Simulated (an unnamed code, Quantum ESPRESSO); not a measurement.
# CsI (Pm-3m): phonons by linear response

Wanted: phonon bands, density of states and zone-centre response of CsI (Pm-3m).

Method: DFT PBEsol, scalar-relativistic, plane waves, PseudoDojo norm-conserving pseudopotentials, in Quantum ESPRESSO 7.5.

## Step 1: The starting structure

It takes space group Pm-3m (No. 221, cubic). Conventional cell: a = 4.567 Å, b = 4.567 Å, c = 4.567 Å, α = 90.00°, β = 90.00°, γ = 90.00°. Nearest to Cs lie 8 I at 3.95 Å. Nearest to I lie 8 Cs at 3.95 Å. Farther neighbours and most contacts between anions are not listed.

As a file:

```cif
data_structure
_symmetry_space_group_name_H-M 'Pm-3m'
_symmetry_Int_Tables_number 221
_cell_length_a 4.5667
_cell_length_b 4.5667
_cell_length_c 4.5667
_cell_angle_alpha 90.000
_cell_angle_beta 90.000
_cell_angle_gamma 90.000
_cell_volume 95.24
loop_
_atom_site_label
_atom_site_type_symbol
_atom_site_symmetry_multiplicity
_atom_site_Wyckoff_symbol
_atom_site_fract_x
_atom_site_fract_y
_atom_site_fract_z
_atom_site_occupancy
Cs1 Cs 1 a 0.00000 0.00000 0.00000 1
I1 I 1 b 0.50000 0.50000 0.50000 1
```

## Step 2: A first look

A cheap run with smearing and empty bands tells whether the crystal has a gap, which decides between fixed occupations and smearing later on.

Input file probe.in:

```
 &control
    calculation='scf',
    prefix='x',
    outdir='./tmp',
    pseudo_dir='./pseudo',
    tprnfor=.true.,
    tstress=.true.,
    verbosity='high',
 /
 &system
    ibrav=1,
    celldm(1)=8.62981229,
    nat=2,
    ntyp=2,
    ecutwfc=70.0,
    occupations='smearing',
    smearing='gaussian',
    degauss=0.01,
 /
 &electrons
    conv_thr=1.0d-07,
    mixing_beta=0.7,
    electron_maxstep=100,
 /
ATOMIC_SPECIES
 Cs    132.9055  Cs.upf
 I     126.9045  I.upf
ATOMIC_POSITIONS crystal
 Cs     0.000000000   0.000000000   0.000000000
 I      0.500000000   0.500000000   0.500000000
K_POINTS automatic
 4 4 4 0 0 0
```

On the command line:

```bash
$ OMP_NUM_THREADS=1 mpirun -n 2 pw.x -nk 2 -in probe.in > probe.out
```

The program printed:

```text
[banners, grids, parts of the stress and lines that vanish by symmetry left out]
Program PWSCF v.7.5
     bravais-lattice index     =            1
     lattice parameter (alat)  =       8.6298  a.u.
[...]
kinetic-energy cutoff     =      70.0000  Ry
     charge density cutoff     =     280.0000  Ry
     scf convergence threshold =      1.0E-07
[...]
Exchange-correlation= PBESOL
                           (   1   4  10   8   0   0   0)
[...]
48 Sym. Ops., with inversion, found
[...]
(     0          1          0      )
                  (     0          0          1      )
[...]
(  0.0000000  1.0000000  0.0000000 )
                  (  0.0000000  0.0000000  1.0000000 )
[...]
(     0         -1          0      )
                  (     0          0          1      )
[...]
(     1          0          0      )
[...]
( -1.0000000  0.0000000  0.0000000 )
                  (  0.0000000  1.0000000  0.0000000 )
[...]
number of k points=    10  Gaussian smearing, width (Ry)=  0.0100
[...]
c_bands:  2 eigenvalues not converged
[...]
c_bands:  2 eigenvalues not converged
[...]
End of self-consistent calculation
[...]
the Fermi energy is     4.4916 ev
!    total energy              =     -72.87117598 Ry
[...]
convergence has been achieved in   6 iterations
[...]
atom    1 type  1   force =     0.00000000    0.00000000    0.00000000
     atom    2 type  2   force =     0.00000000    0.00000000    0.00000000
[...]
Total force =     0.000000     Total SCF correction =     0.000000
[...]
total   stress  (Ry/bohr**3)                   (kbar)     P=       -4.50
[...]
XML data file, charge density, pseudopotentials, collected wavefunctions

   JOB DONE.
```

Elapsed: 5.3 s, on 2 MPI ranks of Intel Xeon Platinum 8488C (Sapphire Rapids), shared host; 10 s of CPU time.

Numbers from this step:

```yaml
volume_per_atom: 47.62 Å³
pressure: -0.45 GPa
gap_on_the_k_mesh: 3.710 eV
```

A gap of 3.7 eV opens on this mesh, so the crystal is taken as an insulator; the start stands at -0.45 GPa.

## Step 3: Relaxation

The relaxation runs at a cutoff a fifth above that of the response, since stress converges more slowly with the basis than frequencies do. Forces and stress are brought to rest with tight thresholds.

Input file relax.in:

```
 &control
    calculation='vc-relax',
    prefix='x',
    outdir='./tmp',
    pseudo_dir='./pseudo',
    tprnfor=.true.,
    tstress=.true.,
    forc_conv_thr=2.0d-05,
    etot_conv_thr=1.0d-07,
    nstep=40,
 /
 &system
    ibrav=1,
    celldm(1)=8.62981229,
    nat=2,
    ntyp=2,
    ecutwfc=84,
    occupations='fixed',
    nbnd=10,
 /
 &electrons
    conv_thr=1.0d-11,
    mixing_beta=0.7,
    electron_maxstep=100,
 /
 &ions
 /
 &cell
    press_conv_thr=0.2,
 /
ATOMIC_SPECIES
 Cs    132.9055  Cs.upf
 I     126.9045  I.upf
ATOMIC_POSITIONS crystal
 Cs     0.000000000   0.000000000   0.000000000
 I      0.500000000   0.500000000   0.500000000
K_POINTS automatic
 4 4 4 0 0 0
```

On the command line:

```bash
$ OMP_NUM_THREADS=1 mpirun -n 2 pw.x -nk 2 -in relax.in > relax.out
```

The program printed:

```text
[banners, grids, parts of the stress and lines that vanish by symmetry left out]
[banner, memory and clock lines left out]
Program PWSCF v.7.5

[...]
kinetic-energy cutoff     =      84.0000  Ry
     charge density cutoff     =     336.0000  Ry
     scf convergence threshold =      1.0E-11
[...]
energy convergence thresh.=      1.0E-07
     force convergence thresh. =      2.0E-05
     press convergence thresh. =      2.0E-01
     Exchange-correlation= PBESOL
                           (   1   4  10   8   0   0   0)
[...]
48 Sym. Ops., with inversion, found
[...]
number of k points=    10
[...]
End of self-consistent calculation
[...]
highest occupied, lowest unoccupied level (ev):     3.0343    6.7441
!    total energy              =     -72.87119927 Ry
[...]
convergence has been achieved in   9 iterations
[...]
atom    1 type  1   force =     0.00000000    0.00000000    0.00000000
     atom    2 type  2   force =     0.00000000    0.00000000    0.00000000
     Total force =     0.000000     Total SCF correction =     0.000000
[...]
total   stress  (Ry/bohr**3)                   (kbar)     P=       -4.49
[...]
number of bfgs steps    =   0
[...]
CELL_PARAMETERS (alat=  8.62981229)
[...]
ATOMIC_POSITIONS (crystal)
Cs               0.0000000000        0.0000000000        0.0000000000
I                0.5000000000        0.5000000000        0.5000000000
[...]
New effective cutoffs (rho, wfc):  336.07   84.08
[...]
End of self-consistent calculation
[...]
highest occupied, lowest unoccupied level (ev):     3.0531    6.7701
!    total energy              =     -72.87124295 Ry
[...]
convergence has been achieved in   6 iterations
[...]
atom    1 type  1   force =     0.00000000    0.00000000    0.00000000
     atom    2 type  2   force =     0.00000000    0.00000000    0.00000000
     Total force =     0.000000     Total SCF correction =     0.000000
[...]
total   stress  (Ry/bohr**3)                   (kbar)     P=       -4.25
[...]
number of bfgs steps    =   1
[...]
WARNING: bfgs curvature condition failed, Theta= 0.846
[...]
CELL_PARAMETERS (alat=  8.62981229)
[...]
ATOMIC_POSITIONS (crystal)
Cs               0.0000000000        0.0000000000        0.0000000000
I                0.5000000000        0.5000000000        0.5000000000
[...]
New effective cutoffs (rho, wfc):  336.84   84.28
[...]
End of self-consistent calculation
[...]
highest occupied, lowest unoccupied level (ev):     3.0815    6.8094
!    total energy              =     -72.87130385 Ry
[...]
convergence has been achieved in   9 iterations
[...]
atom    1 type  1   force =     0.00000000    0.00000000    0.00000000
     atom    2 type  2   force =     0.00000000    0.00000000    0.00000000
     Total force =     0.000000     Total SCF correction =     0.000000
[...]
total   stress  (Ry/bohr**3)                   (kbar)     P=       -3.89
[...]
number of bfgs steps    =   2
[...]
CELL_PARAMETERS (alat=  8.62981229)
[...]
ATOMIC_POSITIONS (crystal)
[...]
New effective cutoffs (rho, wfc):  338.00   84.57
[...]
End of self-consistent calculation
[...]
atom    2 type  2   force =     0.00000000    0.00000000    0.00000000
     Total force =     0.000000     Total SCF correction =     0.000000
[...]
total   stress  (Ry/bohr**3)                   (kbar)     P=       -2.45
[...]
number of bfgs steps    =   4
[...]
CELL_PARAMETERS (alat=  8.62981229)
[...]
ATOMIC_POSITIONS (crystal)
[...]
New effective cutoffs (rho, wfc):  342.41   85.67
[...]
highest occupied, lowest unoccupied level (ev):     3.2883    7.0964
!    total energy              =     -72.87156953 Ry
[...]
convergence has been achieved in  10 iterations
[...]
atom    1 type  1   force =     0.00000000    0.00000000    0.00000000
     atom    2 type  2   force =     0.00000000    0.00000000    0.00000000
     Total force =     0.000000     Total SCF correction =     0.000000
[...]
total   stress  (Ry/bohr**3)                   (kbar)     P=       -1.07
[...]
number of bfgs steps    =   5
[...]
CELL_PARAMETERS (alat=  8.62981229)
[...]
ATOMIC_POSITIONS (crystal)
[...]
New effective cutoffs (rho, wfc):  344.45   86.18
[...]
highest occupied, lowest unoccupied level (ev):     3.3649    7.2032
!    total energy              =     -72.87158893 Ry
[...]
convergence has been achieved in   8 iterations
[...]
atom    1 type  1   force =     0.00000000    0.00000000    0.00000000
     atom    2 type  2   force =     0.00000000    0.00000000    0.00000000
     Total force =     0.000000     Total SCF correction =     0.000000
[...]
total   stress  (Ry/bohr**3)                   (kbar)     P=        0.05
[...]
number of bfgs steps    =   6
[...]
CELL_PARAMETERS (alat=  8.62981229)
[...]
ATOMIC_POSITIONS (crystal)
[...]
New effective cutoffs (rho, wfc):  344.36   86.16
[...]
End of self-consistent calculation
[...]
highest occupied, lowest unoccupied level (ev):     3.3615    7.1985
!    total energy              =     -72.87158897 Ry
[...]
convergence has been achieved in   6 iterations
[...]
atom    1 type  1   force =     0.00000000    0.00000000    0.00000000
     atom    2 type  2   force =     0.00000000    0.00000000    0.00000000
     Total force =     0.000000     Total SCF correction =     0.000000
[...]
total   stress  (Ry/bohr**3)                   (kbar)     P=       -0.00
[...]
bfgs converged in   8 scf cycles and   7 bfgs steps
[...]
End of BFGS Geometry Optimization
     Final enthalpy           =     -72.8715889726 Ry
     File ./tmp/x.bfgs deleted, as requested
[...]
CELL_PARAMETERS (alat=  8.62981229)
[...]
ATOMIC_POSITIONS (crystal)
Cs               0.0000000000        0.0000000000        0.0000000000
I                0.5000000000        0.5000000000        0.5000000000
[...]
Final scf calculation at the relaxed structure.
[...]
kinetic-energy cutoff     =      84.0000  Ry
     charge density cutoff     =     336.0000  Ry
     scf convergence threshold =      1.0E-13
[...]
press convergence thresh. =      2.0E-01
     Exchange-correlation= PBESOL
                           (   1   4  10   8   0   0   0)
[...]
48 Sym. Ops., with inversion, found
[...]
number of k points=    10
[...]
c_bands:  1 eigenvalues not converged
     c_bands:  1 eigenvalues not converged
[...]
End of self-consistent calculation
[...]
highest occupied, lowest unoccupied level (ev):     3.3615    7.1985
!    total energy              =     -72.87158384 Ry
[...]
convergence has been achieved in  11 iterations
[...]
atom    1 type  1   force =     0.00000000    0.00000000    0.00000000
     atom    2 type  2   force =     0.00000000    0.00000000    0.00000000
     Total force =     0.000000     Total SCF correction =     0.000000
[...]
total   stress  (Ry/bohr**3)                   (kbar)     P=       -0.00
[...]
XML data file, charge density, pseudopotentials, collected wavefunctions
```

It took 52 s on 2 MPI ranks.

The steps of the relaxation:

| step | energy less that of the first step (eV) | largest force (eV/Å) | pressure (GPa) | volume (Å³) |
| --- | --- | --- | --- | --- |
| 1 | 0.0000 | 0.0000 | -0.45 | 95.24 |
| 2 | -0.0006 | 0.0000 | -0.42 | 95.02 |
| 3 | -0.0014 | 0.0000 | -0.39 | 94.69 |
| 4 | -0.0025 | 0.0000 | -0.33 | 94.21 |
| 5 | -0.0038 | 0.0000 | -0.25 | 93.48 |
| 6 | -0.0050 | 0.0000 | -0.11 | 92.39 |
| 7 | -0.0053 | 0.0000 | 0.01 | 91.57 |
| 8 | -0.0053 | 0.0000 | 0.00 | 91.61 |
| 9 | -0.0052 | 0.0000 | 0.00 | 91.61 |

| conventional cell, symmetrised | before | after | change |
| --- | --- | --- | --- |
| a (Å) | 4.567 | 4.508 | -1.3 % |
| b (Å) | 4.567 | 4.508 | -1.3 % |
| c (Å) | 4.567 | 4.508 | -1.3 % |
| volume (Å³/atom) | 47.62 | 45.80 | -3.8 % |

Final coordinates:

```xyz
2
Lattice="4.5079 0.0000 0.0000 0.0000 4.5079 0.0000 0.0000 0.0000 4.5079" Properties=species:S:1:pos:R:3 pbc="T T T"
Cs    0.0000    0.0000    0.0000
I     2.2540    2.2540    2.2540
```

The last row of the table of steps is pw.x's closing run on a basis chosen anew for the final cell, so its energy can jump.

Read from the output:

* volume per atom: 45.80 Å³
* pressure: 0 GPa
* gap on the k-mesh: 3.837 eV

The volume changes by -3.8 % from the cell with which this run began.

## Step 4: Ground state

The response is built on this ground state, so it is converged far tighter than an energy would need. With a gap, occupations are fixed, which also allows the response to an electric field.

Input file scf.in:

```
 &control
    calculation='scf',
    prefix='x',
    outdir='./tmp',
    pseudo_dir='./pseudo',
    tprnfor=.true.,
    tstress=.true.,
 /
 &system
    ibrav=1,
    celldm(1)=8.51871082,
    nat=2,
    ntyp=2,
    ecutwfc=70.0,
    occupations='fixed',
    nbnd=10,
 /
 &electrons
    conv_thr=1.0d-12,
    mixing_beta=0.7,
    electron_maxstep=100,
 /
ATOMIC_SPECIES
 Cs    132.9055  Cs.upf
 I     126.9045  I.upf
ATOMIC_POSITIONS crystal
 Cs     0.000000000   0.000000000   0.000000000
 I      0.500000000   0.500000000   0.500000000
K_POINTS automatic
 4 4 4 0 0 0
```

On the command line:

```bash
$ OMP_NUM_THREADS=1 mpirun -n 2 pw.x -nk 2 -in scf.in > scf.out
```

The program printed:

```text
[banners, grids, parts of the stress and lines that vanish by symmetry left out]
[banner, memory and clock lines left out]
Program PWSCF v.7.5

[...]
kinetic-energy cutoff     =      70.0000  Ry
     charge density cutoff     =     280.0000  Ry
     scf convergence threshold =      1.0E-12
[...]
Exchange-correlation= PBESOL
                           (   1   4  10   8   0   0   0)
[...]
48 Sym. Ops., with inversion, found
[...]
number of k points=    10
[...]
End of self-consistent calculation
[...]
highest occupied, lowest unoccupied level (ev):     3.3615    7.1984
!    total energy              =     -72.87156034 Ry
[...]
convergence has been achieved in  11 iterations
[...]
atom    1 type  1   force =     0.00000000    0.00000000    0.00000000
     atom    2 type  2   force =     0.00000000    0.00000000    0.00000000
     Total force =     0.000000     Total SCF correction =     0.000000
[...]
total   stress  (Ry/bohr**3)                   (kbar)     P=       -0.01
[...]
XML data file, charge density, pseudopotentials, collected wavefunctions
```

It took 6.5 s on 2 MPI ranks.

This step gave:

| Property | Result |
| --- | --- |
| pressure | -0.001 GPa |

The cell stands at -0.001 GPa, close enough for phonons.

[end of part 1 of 4]

[Host names and launcher messages were left out of these logs when they were recorded.]

[Logs are printed without paths, hosts, clocks, repeated set-up lines and the standing remarks that a program may print on its own settings, such as how far it seeks lower states.]

[Hosts, paths, dates, database ids (printed as entryN), source tags and the programs' standing remarks are cut or masked in the printed files.]
